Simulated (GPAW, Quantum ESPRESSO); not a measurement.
# Cu L₃ ELNES/XANES of CuO (Tenorite, C2/c) from DFT

What does one-electron theory with a core hole give for the Cu L₃ edge of CuO (Tenorite, C2/c)?

Method: X-ray absorption from dipole matrix elements to empty bands, plane-wave PAW PBE, in GPAW 26.7.0.

An experiment to compare with: “Stabilization by Configurational Entropy of the Cu(II) Active Site during CO Oxidation on Mg0.2Co0.2Ni0.2Cu0.2Zn0.2O” (2020, pmc:8007101). The oxidation states of Cu, Co and Ni at the surface of a rock-salt high-entropy oxide were followed during CO oxidation by operando soft X-ray absorption at the L2,3 edges. Powder X-ray diffraction was used to compare the crystal structure before and after the gas and heat treatments. It reports Cu L₃-edge features by soft X-ray absorption, total electron yield on reference oxide; the values are set beside the results at the end.

**1. Starting point**

It takes space group C2/c (No. 15, monoclinic). The conventional cell has a = 4.684 Å, b = 3.423 Å, c = 5.129 Å, α = 90.00°, β = 99.54°, γ = 90.00°. Nearest to Cu lie 4 O at 1.95 to 1.96 Å. O has 4 Cu at 1.95 to 1.96 Å nearest. Farther neighbours and most contacts between anions are not listed.

Coordinates:

```xyz
4
Lattice="2.3418 -1.7113 0.0000 2.3418 1.7113 0.0000 -0.8500 0.0000 5.0579" Properties=species:S:1:pos:R:3 pbc="T T T"
Cu    0.7459   -0.8557    2.5289
Cu    1.1709    0.8557    0.0000
O     1.7043    0.2793    3.7934
O     2.1293   -0.2793    1.2645
```

**2. The field without a hole**

The ground state comes first: it tells whether the system has a gap, which decides how the excited electron is treated.

scf.py reads:

```python
import numpy as np
from ase import Atoms
from ase.parallel import parprint, paropen
from gpaw import GPAW, PW, FermiDirac, Mixer, MixerDif, setup_paths
from gpaw.test import gen
setup_paths.insert(0, '.')
gen('Cu', name='nch2p', xcname='PBE', corehole=(2, 1, 0), write_xml=True)
from gpaw.mpi import world
world.barrier()

atoms = Atoms('Cu2O2',
    cell=[[2.34185, -1.7113, 0],
     [2.34185, 1.7113, 0],
     [-0.85002743, 0, 5.05786939]],
    scaled_positions=[[0.5, 0, 0.5],
     [0, 0.5, 0],
     [0.4184, 0.5816, 0.75],
     [0.5816, 0.4184, 0.25]],
    magmoms=[1.0, -1.0, 0.0, 0.0],
    pbc=True)
atoms.calc = calc = GPAW(legacy_gpaw=True, mode=PW(500, force_complex_dtype=True), xc='PBE', setups={0: 'nch2p'},
    kpts={'size': (9, 9, 5), 'gamma': True}, occupations=FermiDirac(0.05),
    charge=0, mixer=MixerDif(0.05, 8, 50), maxiter=150,
    convergence={'density': 0.0001, 'eigenstates': 1e-6}, txt='scf.txt')
energy = atoms.get_potential_energy() + calc.get_reference_energy()
ef = calc.get_fermi_level()
out = dict(energy=energy, fermi=ef, forces=atoms.get_forces().tolist(), magmoms=atoms.get_magnetic_moments().tolist())
parprint(f'all-electron energy {energy:.4f} eV, Fermi level {ef:.4f} eV')
ev = np.array([[calc.get_eigenvalues(k, s) for k in range(len(calc.get_ibz_k_points()))] for s in range(calc.get_number_of_spins())])
out['homo'], out['lumo'], out['counts'] = ev[ev < ef].max(), ev[ev > ef].min(), sorted(set((ev < ef).sum((0, 2)).tolist()))
out['filled'] = (ev[:, 0] < ef).sum(1).tolist()
import json
with paropen('out.json', 'w') as f:
    json.dump(out, f)
```

Started as:

```sh
> OMP_NUM_THREADS=1 mpirun -n 4 gpaw python scf.py
```

Numbers of over 12 decimals in the logs are rounded to 6 here.

What it wrote:

```text
Input parameters:
  convergence: {density: 0.0001,
                eigenstates: 1e-06}
  kpts: {gamma: True,
         size: (9, 9, 5)}
  maxiter: 150
  mixer: {backend: pulay,
          beta: 0.05,
          method: difference,
          nmaxold: 8,
          weight: 50}
  mode: {ecut: 500.0,
         force_complex_dtype: True,
         name: pw}
  occupations: {fixmagmom: False,
                name: fermi-dirac,
                width: 0.05}
  setups: {0: nch2p}
  xc: PBE

Initialize ...

[... PAW data sets ...]

Reference energy: -94124.608958  # eV

Spin-polarized calculation.
Initial magnetic moment: 0.000000

[... convergence settings ...]
Symmetries present (total): 2
  [... symmetry matrices ...]

405 k-points: 9 x 9 x 5 Monkhorst-Pack grid
203 k-points in the irreducible part of the Brillouin zone
       k-points in crystal coordinates                weights
   0:     0.00000000    0.00000000    0.00000000          1/405
   1:     0.00000000    0.00000000    0.20000000          2/405
   2:     0.00000000    0.00000000    0.40000000          2/405
   3:     0.00000000    0.11111111   -0.40000000          2/405
   4:     0.00000000    0.11111111   -0.20000000          2/405
   5:     0.00000000    0.11111111    0.00000000          2/405
   6:     0.00000000    0.11111111    0.20000000          2/405
   7:     0.00000000    0.11111111    0.40000000          2/405
   8:     0.00000000    0.22222222   -0.40000000          2/405
   9:     0.00000000    0.22222222   -0.20000000          2/405
          ...
 202:     0.44444444    0.44444444    0.40000000          2/405

Wave functions: Plane wave expansion
  Cutoff energy: 500.000 eV
  Number of coefficients (min, max): 1016, 1044
  Pulay-stress correction: 0.000000 eV/Ang^3 (de/decut=0.000000)
  Using FFTW library
  Wavefunction extrapolation:
    Improved wavefunction reuse through dual PAW basis

Occupation numbers: Fermi-Dirac:
  width: 0.0500  # eV

Eigensolver
   Davidson(niter=2)

Densities:
  Coarse grid: 15*15*27 grid
  Fine grid: 30*30*54 grid
  Total Charge: 0.000000

Density mixing:
  Method: difference
  Backend: pulay
  Linear mixing parameter: 0.05
  old densities: 8
  Width of damping distribution: 1.1
  Damping of long wavelength oscillations: 50

[... Hamiltonian set-up ...]
Number of atoms: 4
Number of atomic orbitals: 26
Number of bands in calculation: 25
Number of valence electrons: 34
Bands to converge: occupied

... initialized

Initializing position-dependent things.

Density initialized from atomic densities
Creating initial wave functions:
  25 bands from LCAO basis set

          O

       Cu
           O
         Cu

Atomic positions and initial magnetic moments

Positions:
   0 Cu     0.745911   -0.855650    2.528935    ( 0.0000,  0.0000,  1.0000)
   1 Cu     1.170925    0.855650    0.000000    ( 0.0000,  0.0000, -1.0000)
   2 O      1.704329    0.279284    3.793402    ( 0.0000,  0.0000,  0.0000)
   3 O      2.129343   -0.279284    1.264467    ( 0.0000,  0.0000,  0.0000)

Unit cell:
           periodic     x           y           z      points  spacing
  1. axis:    yes    2.341850   -1.711300    0.000000    15     0.1833
  2. axis:    yes    2.341850    1.711300    0.000000    15     0.1833
  3. axis:    yes   -0.850027    0.000000    5.057869    27     0.1873

  Lengths:   2.900484   2.900484   5.128800
  Angles:   97.690119  97.690119  72.314715

Effective grid spacing dv^(1/3) = 0.1883

iter:   1   -24.480153                   +0.0000
iter:   2   -22.314171   -1.66  -1.15    -0.0000
iter:   3   -19.040058   -0.86  -1.21    -0.0000
iter:   4   -19.261191   -2.07  -1.50    +0.0008
iter:   5   -18.923786   -2.11  -1.49    -0.0002
iter:   6   -18.921324   -3.84  -1.88    -0.0013
iter:   7   -18.865918   -2.44  -1.92    -0.0030
iter:   8   -18.858827   -3.39  -2.31    -0.0025
iter:   9   -18.861817c  -4.56  -2.76    -0.0013
iter:  10   -18.862816c  -3.92  -2.70    +0.0009
iter:  11   -18.862956c  -4.68  -3.25    +0.0014
iter:  12   -18.860624c  -4.58  -3.45    +0.0023
iter:  13   -18.865326c  -3.85  -3.68    -0.0005
iter:  14   -18.866059c  -4.46  -3.17    -0.0017
iter:  15   -18.866819c  -4.13  -3.15    -0.0033
[...]
iter:  19   -18.866433c  -7.01c -3.25    -0.0009
iter:  20   -18.866626c  -6.13c -3.24    -0.0004
iter:  21   -18.869775c  -4.35  -3.11    +0.0000
iter:  22   -18.866007c  -4.03  -2.82    +0.0001
iter:  23   -18.866015c  -5.43  -3.74    +0.0001
iter:  24   -18.865989c  -6.25c -3.69    +0.0001
iter:  25   -18.865989c  -7.19c -4.18c   +0.0001

Converged after 25 iterations.

Dipole moment: (-0.000000, -0.000000, -0.000000) |e|*Ang

Total magnetic moment: (0.000000, 0.000000, 0.000061)
Local magnetic moments:
   0 Cu ( 0.000000,  0.000000, -0.000404)
   1 Cu ( 0.000000,  0.000000,  0.000445)
   2 O  ( 0.000000,  0.000000,  0.000008)
   3 O  ( 0.000000,  0.000000,  0.000008)

Energy contributions relative to reference atoms: (reference = -94124.608958)

Kinetic:         -2.152991
Potential:       -2.008360
External:        +0.000000
XC:             -14.933063
Entropy (-ST):   -0.017845
Local:           +0.237347
SIC:             +0.000000
--------------------------
Free energy:    -18.874911
Extrapolated:   -18.865989

Spin contamination: 0.000537 electrons
Showing only first 2 kpts
                      Up                     Down
 Kpt  Band  Eigenvalues  Occupancy  Eigenvalues  Occupancy
  0    15      4.88828    1.00000      4.88829    1.00000
  0    16      6.76965    0.01492      6.76968    0.01491
  0    17      7.50756    0.00000      7.50760    0.00000
  0    18      8.25654    0.00000      8.25655    0.00000

  1    15      4.78212    1.00000      4.78214    1.00000
  1    16      6.73580    0.02895      6.73583    0.02893
  1    17      7.34918    0.00000      7.34922    0.00000
  1    18      8.79412    0.00000      8.79413    0.00000

Fermi level: 6.56016

No gap
No difference between direct/indirect transitions

Forces in eV/Ang:
  0 Cu    0.00000    0.00000    0.00000
  1 Cu    0.00000    0.00000    0.00000
  2 O    -0.00020   -0.15239   -0.01504
  3 O     0.00020    0.15239    0.01504
Scalar-relativistic atomic PBE calculation for Cu (Copper, Z=29)
Core hole in 2p state (2p occupation: 6.0)
600 radial gridpoints.
|------------------------------------------------|
|------------------------------------------------|
[... the atom generator's iteration count ...]

Energy contributions:
-------------------------
Kinetic:    +1678.611141
XC:           -67.527614
Potential:  -3265.591404
-------------------------
Total:      -1654.507877

state      eigenvalue         ekin         rmax
-----------------------------------------------
1s^2.0 :  -325.121997   419.986041        0.034
2s^2.0 :   -39.032692    78.951233        0.197
2p^6.0 :   -33.699602    76.932155        0.158
3s^2.0 :    -4.213622    17.275202        0.613
3p^6.0 :    -2.651474    15.140742        0.619
3d^10.0:    -0.185175     9.262459        0.603
4s^1.0 :    -0.169359     1.124220        2.272
4p^0.0 :    -0.025646     0.342859        3.660
-----------------------------------------------
(units: Bohr and Hartree)

Generating PAW setup
Kinetic energy of the core from tauc = 1599.969938
Cutoffs:
rc(s)=2.200
rc(p)=2.200
rc(d)=2.000
rc(vbar)=1.800
rc(comp)=2.000
rc(nct)=2.200

Kinetic energy of the core states: 1584.862336
Charge: 0.0
Core electrons: 18.0
Valence electrons: 11.0
Pseudo-core charge: 0.379143
Shape function alpha=2.500
Pseudo-electron charge 4.194501
state    eigenvalue         norm
--------------------------------
4s(1) :    -0.169359     1.055123
*s    :     0.830641
4p(0) :    -0.025646     1.001365
*p    :     0.974354
3d(10):    -0.185175     0.276023
*d    :     0.814825
--------------------------------

Diagonalizing with gridspacing h=0.050

state   all-electron     PAW
-------------------------------
4s:      -0.169359    -0.169444
4p:      -0.025646    -0.025509
3d:      -0.185175    -0.185614
*f:                    0.070264
-------------------------------
all-electron energy -94143.4749 eV, Fermi level 6.5602 eV
```

The job ended after 33 s (4 MPI ranks of AMD EPYC 9R45 (Zen 5), shared host; peak memory 0.26 GiB).

The mesh shows no gap, so the system is treated as a metal and the core electron is put at the Fermi level (neutral cell).

**3. Supercell without a hole, the energy reference**

The photon energy needs a difference of total energies, so the cell and mesh of the coming hole run are first run without a hole.

Edit scf.py of step 2 so:

```diff
@@ -10,14 +10,42 @@
 
-atoms = Atoms('Cu2O2',
-    cell=[[2.34185, -1.7113, 0],
-     [2.34185, 1.7113, 0],
-     [-0.85002743, 0, 5.05786939]],
-    scaled_positions=[[0.5, 0, 0.5],
-     [0, 0.5, 0],
-     [0.4184, 0.5816, 0.75],
-     [0.5816, 0.4184, 0.25]],
-    magmoms=[1.0, -1.0, 0.0, 0.0],
+atoms = Atoms('Cu16O16',
+    cell=[[3.83367257, -3.4226, 5.05786939],
+     [-7.02555, -1.7113, 0],
+     [-1.49182257, -5.1339, -5.05786939]],
+    scaled_positions=[[0.375, 0.125, 0.875],
+     [0.5, 0.5, 0],
+     [0.625, 0.875, 0.125],
+     [0.75, 0.25, 0.25],
+     [0.875, 0.625, 0.375],
+     [0, 0, 0.5],
+     [0.125, 0.375, 0.625],
+     [0.25, 0.75, 0.75],
+     [0.9375, 0.8125, 0.9375],
+     [0.0625, 0.1875, 0.0625],
+     [0.1875, 0.5625, 0.1875],
+     [0.3125, 0.9375, 0.3125],
+     [0.4375, 0.3125, 0.4375],
+     [0.5625, 0.6875, 0.5625],
+     [0.6875, 0.0625, 0.6875],
+     [0.8125, 0.4375, 0.8125],
+     [0.4069, 0.0523, 0.6569],
+     [0.5319, 0.4273, 0.7819],
+     [0.6569, 0.8023, 0.9069],
+     [0.7819, 0.1773, 0.0319],
+     [0.9069, 0.5523, 0.1569],
+     [0.0319, 0.9273, 0.2819],
+     [0.1569, 0.3023, 0.4069],
+     [0.2819, 0.6773, 0.5319],
+     [0.2181, 0.8227, 0.9681],
+     [0.3431, 0.1977, 0.0931],
+     [0.4681, 0.5727, 0.2181],
+     [0.5931, 0.9477, 0.3431],
+     [0.7181, 0.3227, 0.4681],
+     [0.8431, 0.6977, 0.5931],
+     [0.9681, 0.0727, 0.7181],
+     [0.0931, 0.4477, 0.8431]],
+    magmoms=[1.0, 1.0, 1.0, 1.0, 1.0, 1.0, 1.0, 1.0, -1.0, -1.0, -1.0, -1.0, -1.0, -1.0, -1.0, -1.0, 0.0, 0.0, 0.0, 0.0, 0.0, 0.0, 0.0, 0.0, 0.0, 0.0, 0.0, 0.0, 0.0, 0.0, 0.0, 0.0],
     pbc=True)
 atoms.calc = calc = GPAW(legacy_gpaw=True, mode=PW(500, force_complex_dtype=True), xc='PBE', setups={0: 'nch2p'},
-    kpts={'size': (9, 9, 5), 'gamma': True}, occupations=FermiDirac(0.05),
+    kpts={'size': (3, 3, 3), 'gamma': True}, occupations=FermiDirac(0.1),
     charge=0, mixer=MixerDif(0.05, 8, 50), maxiter=150,
```

What it wrote:

```text
Input parameters:
  convergence: {density: 0.0001,
                eigenstates: 1e-06}
  kpts: {gamma: True,
         size: (3, 3, 3)}
  maxiter: 150
  mixer: {backend: pulay,
          beta: 0.05,
          method: difference,
          nmaxold: 8,
          weight: 50}
  mode: {ecut: 500.0,
         force_complex_dtype: True,
         name: pw}
  occupations: {fixmagmom: False,
                name: fermi-dirac,
[...]
*s    :     0.830641
4p(0) :    -0.025646     1.001365
*p    :     0.974354
3d(10):    -0.185175     0.276023
*d    :     0.814825
--------------------------------

Diagonalizing with gridspacing h=0.050

state   all-electron     PAW
-------------------------------
4s:      -0.169359    -0.169444
4p:      -0.025646    -0.025509
3d:      -0.185175    -0.185614
*f:                    0.070264
-------------------------------
all-electron energy -753147.7840 eV, Fermi level 6.5638 eV
[key lines of the parts left out:]
Converged after 31 iterations.
Dipole moment: (-0.000017, -0.000038, -0.000002) |e|*Ang
Free energy:   -151.212954
Fermi level: 6.56383
```

It took 6.2 min on 4 MPI ranks; peak memory 1 GiB.

Reference energy: -753147.784 eV with the cores included.

(Continued in part 2 of 2.)

[Banner, clock and machine lines of the logs are left out without a mark of their own.]

[Logs are printed without paths, hosts, clocks, repeated set-up lines and the standing remarks that a program may print on its own settings, such as how far it seeks lower states.]

[Hosts, paths, dates, database ids (printed as entryN), source tags and the programs' standing remarks are cut or masked in the printed files.]

[Lists of maxima count a maximum above −3 eV only where it reaches 4 % of the highest in the window and stands out from its surroundings by 2 % of it (1.5 % where it reaches 55 %); shoulders and weaker maxima are passed over, and of the rest the first, up to two pre-edge ones and the few strongest are named.]

[This study's Quantum ESPRESSO runs used version 7.5.]
